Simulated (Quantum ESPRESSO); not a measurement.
# PtSe2: valence-band photoemission

Aim: the valence spectrum of PtSe2 from He I to hard X-rays, and which orbitals make each feature.

From the literature, measured:
- Band energy, bulk type-II Dirac point on Gamma-A at kz = 0.37 c*, against Fermi level: -1.48 eV (ARPES; single crystal cleaved in situ; 20 K). “Experimental evidence of type-II Dirac fermions in PtSe2”, 2017, arxiv:1703.04242.

Calculated with Quantum ESPRESSO 7.5; DFT, PBE, plane waves, ultrasoft GBRV pseudopotentials, scalar-relativistic, in the first sound run; inputs show where later runs differ.

Report form: the programs' logs are mostly left out.

The database entry behind the starting cell has ideal inner coordinates that were not refined, so it need not match the best structure at ambient conditions.

## (1) The structure

It takes space group P-3m1 (No. 164, trigonal). Conventional cell: a = 3.724 Å, b = 3.724 Å, c = 5.062 Å, α = 90.00°, β = 90.00°, γ = 120.00°. Pt has 6 Se at 2.49 Å nearest. Nearest to Se lie 3 Pt at 2.49 Å. Farther neighbours and most contacts between anions are not listed.

## (2) The base run: self-consistent run

First the self-consistent run; potential, DOS and bands follow from it in later steps.

Contents of scf.in:

```
&control
  calculation = 'scf'
  prefix = 'pes'
  outdir = './tmp'
  pseudo_dir = './pp'
  tprnfor = .true.
  tstress = .true.
/
&system
  ibrav = 0
  nat = 3
  ntyp = 2
  ecutwfc = 40.0
  ecutrho = 200.0
  occupations = 'smearing'
  nbnd = 24
  smearing = 'fd'
  degauss = 0.00147
/
&electrons
  conv_thr = 1.8e-08
  mixing_beta = 0.5
  electron_maxstep = 120
/
ATOMIC_SPECIES
Pt 195.0840 pt_pbe_v1.4.uspp.F.UPF
Se 78.9710 se_pbe_v1.uspp.F.UPF
CELL_PARAMETERS angstrom
 3.724000000 0.000000000 0.000000000
 -1.862000000 3.225078604 0.000000000
 0.000000000 0.000000000 5.062000000
ATOMIC_POSITIONS crystal
Pt 0.000000000 0.000000000 0.000000000
Se 0.666666667 0.333333333 0.750000000
Se 0.333333333 0.666666667 0.250000000
K_POINTS automatic
12 12 6 0 0 0
```

Command:

```bash
OMP_NUM_THREADS=1 mpirun -n 4 pw.x -nk 4 -in scf.in > scf.out
```

Run time: 18 s. Hardware: 4 MPI ranks of Arm Neoverse V2, shared host.

This step gave:

- free energy: -4054.2076 eV
- Fermi energy: 11.30 eV
- pressure: 6.875 GPa

The run ends at a pressure of 6.88 GPa, with forces up to 0.56 eV/Å.

## (3) The base run: levels for the DOS

The levels for the density of states are solved on the fixed potential, without another SCF cycle.

nscf.in, as its differences from scf.in of step 2:

```diff
@@ -1,3 +1,3 @@
 &control
-  calculation = 'scf'
+  calculation = 'nscf'
   prefix = 'pes'
@@ -5,4 +5,3 @@
   pseudo_dir = './pp'
-  tprnfor = .true.
-  tstress = .true.
+  verbosity = 'high'
 /
@@ -23,2 +22,3 @@
   electron_maxstep = 120
+  diago_full_acc = .true.
 /
@@ -36,2 +36,2 @@
 K_POINTS automatic
-12 12 6 0 0 0
+12 12 8 0 0 0
```

Command:

```bash
OMP_NUM_THREADS=1 mpirun -n 4 pw.x -nk 4 -in nscf.in > nscf.out
```

Wall time 32 s (4 MPI ranks).

Numbers from this step:

```yaml
fermi_energy: 11.27 eV
```

## (4) Projected DOS and spectra

projwfc.x splits the states by atom and shell, which the spectra need, since each shell has its own cross section.

Contents of projwfc.in:

```
&projwfc
  prefix = 'pes'
  outdir = './tmp'
  filpdos = 'pes'
  ngauss = 0
  degauss = 0.00735
  DeltaE = 0.05
  Emin = -16.73
  Emax = 23.27
/
```

Command:

```bash
OMP_NUM_THREADS=1 mpirun -n 4 projwfc.x -nk 4 -in projwfc.in > projwfc.out
```

Wall time 1.4 s (4 MPI ranks).

Numbers from this step:

```
zero of energy                                 : Fermi level
share of occupied states in no projected shell : 0.0039 of the occupied states in the window
DOS at the Fermi level                         : 0.7264 states/eV/cell
```

The DOS has structure finer than the step of the table below, so its rows give means over 1 eV, whole bins alone (the curve runs from -17.4 to 9.48 eV). Peaks (eV: height): total -13.7: 4.42, -6.2: 4.68, -4.6: 4.75, -3.5: 6.55; Pt 5d -6.2: 2.56, -4.6: 2.88, -3.5: 5.14, 1.6: 0.741; Se 4p -6.9: 1.64, -6.3: 1.85, -1.9: 1.91, 1.6: 1.97; Pt 6p -13.8: 0.722, 7.4: 0.682, 8.1: 0.919, 9.2: 0.647; Pt 6s -6.9: 0.296, -3.4: 0.297, 4.6: 0.887, 5.2: 0.632.

Table of DOS by E, zero at the Fermi level; means over each step; values in states/eV/cell:

```
E (eV)   total    Pt 5d    Se 4p    Pt 6p    Pt 6s    Se 4s
   -16  0.0649   3.2e-4  0.00137  0.00651   0.0174   0.0393
   -15   0.718  0.00800   0.0254    0.158    0.106    0.421
   -14    2.64    0.194   0.0325    0.467   0.0575     1.89
   -13   0.577   0.0453  0.00538   0.0764  0.00237    0.447
   -12       0        0        0        0        0        0
   -11       0        0        0        0        0        0
   -10       0        0        0        0        0        0
    -9       0        0        0        0        0        0
    -8   0.105   0.0240   0.0623   6.2e-4   0.0159  0.00181
    -7    1.98    0.652     1.03   0.0723    0.172   0.0400
    -6    3.67     1.81     1.51    0.150   0.0991   0.0861
    -5    2.83     1.56    0.988   0.0899   0.0747   0.0978
    -4    2.61     1.87    0.563   0.0720   0.0564   0.0354
    -3    2.98     1.58     1.09    0.130   0.0970   0.0726
    -2    2.51    0.773     1.50    0.142   0.0186   0.0593
    -1    1.10    0.189    0.794   0.0735  0.00742   0.0315
     0   0.809    0.230    0.477   0.0292  0.00557   0.0564
     1    2.11    0.590     1.30   0.0656   0.0208   0.0857
     2    1.30    0.330    0.889   0.0257  0.00710   0.0254
     3  5.9e-4   3.8e-5   1.1e-4   2.9e-4   2.1e-6   7.4e-5
     4   0.555   0.0105    0.126   0.0828    0.213   0.0314
     5    1.65   0.0271    0.361    0.326    0.576   0.0941
     6    1.23   0.0135    0.195    0.415    0.181    0.114
     7    1.53  0.00866    0.116    0.554   0.0351   0.0820
     8    2.19   0.0110    0.177    0.635   0.0365   0.0728
```

Sums over each group's atoms; a table of it gives point samples, which can step over narrow peaks. The DOS of the group by E, zero at the Fermi level; values in states/eV:

```
E (eV)  Pt1: Pt 5d  Se2: Se 4p  Pt1: Pt 6p  Se2: Se 4s  Pt1: Pt 6s
   -17           0           0           0           0           0
   -16           0      5.6e-6      1.3e-5      4.4e-4      2.3e-4
   -15     0.00629      0.0286       0.154       0.416       0.114
   -14       0.205      0.0292       0.503        1.94      0.0628
   -13      0.0113     0.00165      0.0409       0.206      5.6e-4
   -12           0           0           0           0           0
   -11           0           0           0           0           0
   -10           0           0           0           0           0
    -9           0           0           0           0           0
    -8      1.2e-4      3.2e-4           0      5.8e-6      8.1e-5
    -7       0.660        1.33      0.0750      0.0535       0.278
    -6        2.08        1.56       0.146      0.0710      0.0959
    -5        1.53        1.05       0.102      0.0931      0.0870
    -4       0.672       0.262      0.0435      0.0139      0.0144
    -3       0.911        1.03       0.133      0.0609      0.0606
    -2       0.895        1.80       0.150      0.0637      0.0172
    -1       0.129       0.534      0.0490      0.0239     0.00491
     0       0.231       0.431      0.0241      0.0607     0.00319
     1       0.575        1.25      0.0620      0.0807      0.0167
     2       0.315       0.867      0.0150      0.0200     0.00236
     3           0           0           0           0           0
     4     0.00773      0.0920      0.0701      0.0314       0.169
     5      0.0207       0.313       0.357      0.0933       0.490
     6      0.0173       0.257       0.589       0.159       0.212
     7     0.00656      0.0879       0.507      0.0616      0.0266
     8      0.0124       0.196       0.776      0.0813      0.0422
     9     0.00867       0.176       0.551      0.0480      0.0752
```

This run's widths, added to any smearing of the DOS itself: Gaussian 0.6 eV, Lorentzian 0.1 eV plus 0.03 an eV of depth. The intensity by binding energy, zero at the Fermi level; values in % of the maximum within 13 eV:

```csv
binding energy (eV),21.2 eV,100 eV,900 eV,1486.7 eV,9251.7 eV
-1,1.03,0.662,0.857,0.790,0.776
0,8.71,3.19,5.66,4.81,4.25
1,36.6,12.6,23.0,19.4,16.6
2,81.4,40.7,58.8,52.6,46.9
3,78.4,64.3,72.7,69.8,68.0
4,65.2,71.5,71.4,71.4,70.6
5,78.0,69.0,75.8,73.4,72.5
6,97.4,75.8,87.6,83.6,80.6
7,58.1,34.2,45.8,42.0,40.9
8,7.85,4.56,6.28,5.72,5.86
9,1.83,1.48,1.86,1.73,2.03
10,0.956,1.05,1.33,1.22,1.74
11,0.606,1.14,1.47,1.33,2.33
12,-,2.15,2.85,2.55,5.18
13,-,13.9,18.6,16.5,35.8
14,-,33.5,45.3,40.2,88.2
15,-,10.3,14.8,13.0,30.1
16,-,2.53,3.62,3.19,7.32
17,-,0.803,1.10,0.982,2.09
```

Maxima picked by a test of local sharpness, so broad peaks and shoulders can be missing; peaks within 0.45 eV of a curve's cut are left out. Valence peaks, by row:

```csv
photon energy (eV),binding energy (eV),height (% of the maximum within 13 eV),main shell,its share (%)
21.2,6.146,100,Se 4p,56.94
21.2,4.646,90.78,Pt 5d,53.86
21.2,3.396,91.64,Pt 5d,60.51
21.2,2.046,81.65,Se 4p,73.64
100,13.75,37.32,Se 4s,80.19
100,6.146,77.68,Pt 5d,91.47
100,4.596,88.25,Pt 5d,93.6
100,3.496,100,Pt 5d,95.49
900,13.75,50.13,Se 4s,85.48
900,6.146,89.66,Pt 5d,68.2
900,4.596,92.76,Pt 5d,76.63
900,3.446,100,Pt 5d,81.55
1487,13.75,44.56,Se 4s,83.15
1487,6.146,85.62,Pt 5d,75.29
1487,4.596,91.19,Pt 5d,82.18
1487,3.496,100,Pt 5d,86.63
9252,13.75,97.09,Se 4s,90.31
9252,6.096,81.97,Pt 5d,78.25
9252,4.596,90.07,Pt 5d,82.95
9252,3.496,100,Pt 5d,86.36
```

Shapes are the site's partial DOS without matrix elements, which overweights lines from ligand s bands. The intensity by emission energy less the core level's binding energy, zero at the Fermi level; read off at these points; values in % of the unpolarised maximum:

```
emission energy less the core level's binding energy (eV)  Pt L-beta5  Se K-beta valence  Se K-beta valence, E along x  Se K-beta valence, E along y  Se K-beta valence, E along z  Se L3-N1
                                                    -17.0        7.35               2.71                          2.58                          2.58                          2.97      8.81
                                                    -16.0        9.02               3.52                          3.28                          3.28                          4.00      21.3
                                                    -15.0        11.1               4.59                          4.23                          4.23                          5.33      53.2
                                                    -14.0        13.3               5.50                          5.12                          5.12                          6.25      97.8
                                                    -13.0        15.5               6.17                          5.94                          5.94                          6.65      64.1
                                                    -12.0        18.2               7.37                          7.36                          7.36                          7.41      20.8
                                                    -11.0        22.2               9.82                          10.0                          10.0                          9.42      8.86
                                                    -10.0        28.8               14.5                          15.0                          15.0                          13.4      5.07
                                                     -9.0        38.8               24.0                          25.2                          25.2                          21.5      3.61
                                                     -8.0        53.3               44.5                          47.3                          47.3                          38.9      3.63
                                                     -7.0        71.1               76.1                          80.8                          80.8                          66.7      5.54
                                                     -6.0        87.6               95.4                          99.3                          99.3                          87.5      7.98
                                                     -5.0        98.0               94.6                          94.3                          94.3                          95.4      8.92
                                                     -4.4       100.0               92.0                          90.2                          90.2                          95.6      8.00
                                                     -4.0        99.2               91.4                          88.7                          88.7                          96.8      7.14
                                                     -3.0        90.3               97.2                          89.8                          89.8                           112      6.90
                                                     -2.4        81.0              100.0                          90.0                          90.0                           120      6.41
                                                     -2.0        74.0               97.9                          87.5                          87.5                           118      5.99
                                                     -1.0        56.1               74.4                          66.2                          66.2                          90.7      4.02
                                                      0.0        40.8               43.1                          37.6                          37.6                          54.1      2.03
                                                      1.0        29.5               23.1                          20.3                          20.3                          28.7     0.936
```

Sums over each group's atoms; left-over states aren't shared out by site. Site centres, by row:

```csv
group,element,shell,occupied states,centre of occupied part (eV),centre up to the window's top (eV)
Pt1,Pt,6p,1.447,-8.891,1.474
Pt1,Pt,5d,8.747,-4.668,-3.931
Pt1,Pt,6s,0.7246,-7.672,0.1831
Se2,Se,4s,3.227,-12.65,-9.868
Se2,Se,4p,7.76,-4.118,-1.881
```

Window up to 9.5 eV. Shell moments, by row:

| element | shell | occupied states an atom | centre of occupied part (eV) | rms width of occupied part (eV) | centre up to the window's top (eV) | rms width up to the window's top (eV) |
| --- | --- | --- | --- | --- | --- | --- |
| Pt | 6p | 1.447 | -8.891 | 5.285 | 1.474 | 8.309 |
| Pt | 5d | 8.747 | -4.668 | 2.165 | -3.931 | 2.887 |
| Pt | 6s | 0.7246 | -7.672 | 4.389 | 0.1831 | 6.946 |
| Se | 4s | 1.614 | -12.65 | 3.453 | -9.868 | 7.26 |
| Se | 4p | 3.88 | -4.118 | 2.273 | -1.881 | 4.035 |

Recipe: projected DOS times atomic cross section and asymmetry factor (linear light, 0° from the polarisation), occupied states only, Fermi edge at 20 K, a Lorentzian width of 0.1 eV growing by 0.03 eV per eV of binding energy, and a resolution of 0.6 eV. Curves are cut 10 eV under the photon energy, above any shell that the free atom's threshold puts out of reach, or at the lower edge of the window: 11.2 eV at 21.2 eV, 17.4 eV at 100 eV, 17.4 eV at 900 eV, 17.4 eV at 1486.7 eV and 17.4 eV at 9251.7 eV. Matrix elements of the solid and inelastic losses aren't modelled, nor non-dipole terms, which matter above 3 keV.

Share of each shell in the spectrum's area (%), by photon energy:

| shell | 21.2 eV | 100 eV | 900 eV | 1486.7 eV | 9251.7 eV |
| --- | --- | --- | --- | --- | --- |
| Pt 5d | 40.3 | 79.9 | 57.0 | 64.0 | 55.3 |
| Pt 6s | 0.1 | 0.3 | 0.8 | 0.8 | 3.0 |
| Se 4s | 0.0 | 13.6 | 16.1 | 14.9 | 30.5 |
| Se 4p | 59.1 | 6.0 | 25.8 | 19.9 | 9.9 |

The DOS is smeared over a finite mesh, so a small value at the Fermi level depends on both. At the Fermi level the DOS is 0.73 states/eV a cell, and on the broadened curves Se 4p holds 57 % of the total there.

## (5) The base run: bands

The bands are solved at chosen points on the fixed potential.

bands.in, as its differences from nscf.in of step 3:

```diff
@@ -1,3 +1,3 @@
 &control
-  calculation = 'nscf'
+  calculation = 'bands'
   prefix = 'pes'
@@ -35,3 +35,12 @@
 Se 0.333333333 0.666666667 0.250000000
-K_POINTS automatic
-12 12 8 0 0 0
+K_POINTS crystal
+93
+ 0.00000000 0.00000000 0.00000000 1
+ 0.05000000 0.00000000 0.00000000 1
+ 0.10000000 0.00000000 0.00000000 1
+ 0.15000000 0.00000000 0.00000000 1
+ 0.20000000 0.00000000 0.00000000 1
+ 0.25000000 0.00000000 0.00000000 1
+ ! [... 85 more points ...]
+ 0.33333300 0.33333300 0.05000000 1
+ 0.33333300 0.33333300 0.00000000 1
```

Command:

```bash
OMP_NUM_THREADS=1 mpirun -n 4 pw.x -nk 4 -in bands.in > bands.out
```

Elapsed: 22 s, on 4 MPI ranks.

Electronic bands along the path, in eV, zero at the Fermi level; # counts the bands kept:

| point | #6 | #7 | #8 | #9 | #10 | #11 | #12 | #13 |
| --- | --- | --- | --- | --- | --- | --- | --- | --- |
| Γ | -2.66 | -1.14 | -1.14 | 0.33 | 1.39 | 1.39 | 3.54 | 4.14 |
| halfway | -3.55 | -2.20 | -1.90 | -1.36 | 1.23 | 1.74 | 4.73 | 6.34 |
| M | -3.62 | -3.59 | -3.51 | -3.06 | 0.60 | 2.29 | 4.72 | 5.77 |
| halfway | -3.65 | -3.35 | -2.92 | -1.84 | 0.30 | 1.00 | 4.36 | 6.59 |
| K | -3.87 | -2.76 | -1.92 | -1.92 | -0.05 | -0.05 | 4.00 | 7.55 |
| halfway | -3.58 | -2.62 | -2.33 | -0.54 | 0.59 | 1.53 | 5.04 | 6.49 |
| Γ | -2.66 | -1.14 | -1.14 | 0.33 | 1.39 | 1.39 | 3.54 | 4.14 |
| halfway | -2.73 | -1.38 | -1.38 | -0.84 | 1.81 | 1.81 | 4.02 | 5.30 |
| A | -3.02 | -1.78 | -1.58 | -1.58 | 2.24 | 2.24 | 4.74 | 6.26 |
| halfway | -3.43 | -1.65 | -1.56 | -1.42 | 0.52 | 1.10 | 4.36 | 6.03 |
| L | -3.60 | -3.31 | -2.93 | -1.45 | 0.92 | 1.46 | 4.50 | 4.71 |
| halfway | -3.67 | -3.66 | -2.54 | -2.24 | 1.36 | 1.90 | 5.16 | 5.75 |
| H | -4.26 | -3.76 | -2.60 | -2.60 | 1.93 | 1.93 | 6.47 | 7.23 |
| halfway | -3.45 | -1.91 | -1.65 | -1.58 | 0.15 | 1.33 | 5.28 | 6.09 |
| A | -3.02 | -1.78 | -1.58 | -1.58 | 2.24 | 2.24 | 4.74 | 6.26 |
| jump to L | -3.60 | -3.31 | -2.93 | -1.45 | 0.92 | 1.46 | 4.50 | 4.71 |
| halfway | -3.61 | -3.37 | -3.29 | -2.32 | 1.32 | 1.57 | 3.90 | 5.17 |
| M | -3.62 | -3.59 | -3.51 | -3.06 | 0.60 | 2.29 | 4.72 | 5.77 |
| jump to H | -4.26 | -3.76 | -2.60 | -2.60 | 1.93 | 1.93 | 6.47 | 7.23 |
| halfway | -3.89 | -3.42 | -2.33 | -2.33 | 0.93 | 0.93 | 5.13 | 7.56 |
| K | -3.87 | -2.76 | -1.92 | -1.92 | -0.05 | -0.05 | 4.00 | 7.55 |

Of the bands kept, 3 cross the Fermi level on this path.

## (6) With spin–orbit coupling: self-consistent run

This step: DFT, PBE, plane waves, norm-conserving PseudoDojo pseudopotentials, with spin-orbit coupling (Quantum ESPRESSO 7.5).

Spin–orbit coupling splits and shifts levels of heavy atoms, so the bands are solved again with spinors.

scf.in, as its differences from that of step 2:

```diff
@@ -12,8 +12,10 @@
   ntyp = 2
-  ecutwfc = 40.0
-  ecutrho = 200.0
+  ecutwfc = 86.0
+  ecutrho = 344.0
   occupations = 'smearing'
-  nbnd = 24
+  nbnd = 70
   smearing = 'fd'
   degauss = 0.00147
+  noncolin = .true.
+  lspinorb = .true.
 /
@@ -25,4 +27,4 @@
 ATOMIC_SPECIES
-Pt 195.0840 pt_pbe_v1.4.uspp.F.UPF
-Se 78.9710 se_pbe_v1.uspp.F.UPF
+Pt 195.0840 Pt.upf
+Se 78.9710 Se.upf
 CELL_PARAMETERS angstrom
```

Command:

```bash
OMP_NUM_THREADS=1 mpirun -n 4 pw.x -nk 4 -in scf.in > scf.out
```

Run time: 6.2 min. Hardware: 4 MPI ranks.

Numbers from this step:

```yaml
free_energy: -10157.5075 eV
fermi_energy: 13.94 eV
pressure: 7.5 GPa
```

The run ends at a pressure of 7.50 GPa, with forces up to 0.58 eV/Å.

## (7) With spin–orbit coupling: levels for the DOS

nscf.in, as its differences from that of step 3:

```diff
@@ -11,8 +11,10 @@
   ntyp = 2
-  ecutwfc = 40.0
-  ecutrho = 200.0
+  ecutwfc = 86.0
+  ecutrho = 344.0
   occupations = 'smearing'
-  nbnd = 24
+  nbnd = 70
   smearing = 'fd'
   degauss = 0.00147
+  noncolin = .true.
+  lspinorb = .true.
 /
@@ -25,4 +27,4 @@
 ATOMIC_SPECIES
-Pt 195.0840 pt_pbe_v1.4.uspp.F.UPF
-Se 78.9710 se_pbe_v1.uspp.F.UPF
+Pt 195.0840 Pt.upf
+Se 78.9710 Se.upf
 CELL_PARAMETERS angstrom
```

Command:

```bash
OMP_NUM_THREADS=1 mpirun -n 4 pw.x -nk 4 -in nscf.in > nscf.out
```

Wall time 7 min (4 MPI ranks).

This step gave:

| Property | Result |
| --- | --- |
| Fermi energy | 13.91 eV |

## (8) Projected DOS and spectra

Contents of projwfc.in:

```
&projwfc
  prefix = 'pes'
  outdir = './tmp'
  filpdos = 'pes'
  ngauss = 0
  degauss = 0.00588
  DeltaE = 0.05
  Emin = -14.09
  Emax = 25.91
/
```

Command:

```bash
OMP_NUM_THREADS=1 mpirun -n 4 projwfc.x -nk 4 -in projwfc.in > projwfc.out
```

Wall time 5 s (4 MPI ranks); 21 s of CPU time.

Numbers from this step:

```
share of occupied states in no projected shell : 0.0094 of the occupied states in the window
DOS at the Fermi level                         : 0.7576 states/eV/cell
```

Side by side:

```
                               quantity  this run  base run  difference
DOS at the Fermi level (states/eV/cell)    0.7576    0.7264      0.0312
```

## (9) With spin–orbit coupling: bands

bands.in, as its differences from that of step 5:

```diff
@@ -11,8 +11,10 @@
   ntyp = 2
-  ecutwfc = 40.0
-  ecutrho = 200.0
+  ecutwfc = 86.0
+  ecutrho = 344.0
   occupations = 'smearing'
-  nbnd = 24
+  nbnd = 70
   smearing = 'fd'
   degauss = 0.00147
+  noncolin = .true.
+  lspinorb = .true.
 /
@@ -25,4 +27,4 @@
 ATOMIC_SPECIES
-Pt 195.0840 pt_pbe_v1.4.uspp.F.UPF
-Se 78.9710 se_pbe_v1.uspp.F.UPF
+Pt 195.0840 Pt.upf
+Se 78.9710 Se.upf
 CELL_PARAMETERS angstrom
```

Command:

```bash
OMP_NUM_THREADS=1 mpirun -n 4 pw.x -nk 4 -in bands.in > bands.out
```

Elapsed: 4.1 min, on 4 MPI ranks.

The run was cut off at its time limit.

[end of part 1 of 2]

[Logs are printed without paths, hosts, clocks, repeated set-up lines and the standing remarks that a program may print on its own settings, such as how far it seeks lower states.]

[Hosts, paths, dates, database ids (printed as entryN), source tags and the programs' standing remarks are cut or masked in the printed files.]

[Maps of the electrostatic potential energy from the unnamed code leave out the sawtooth potential of an applied field or a dipole correction, so their vacuum need not be flat; work functions include it.]

[Peak lists hold at most the 14 tallest peaks of each spectrum; further lines can be left out.]
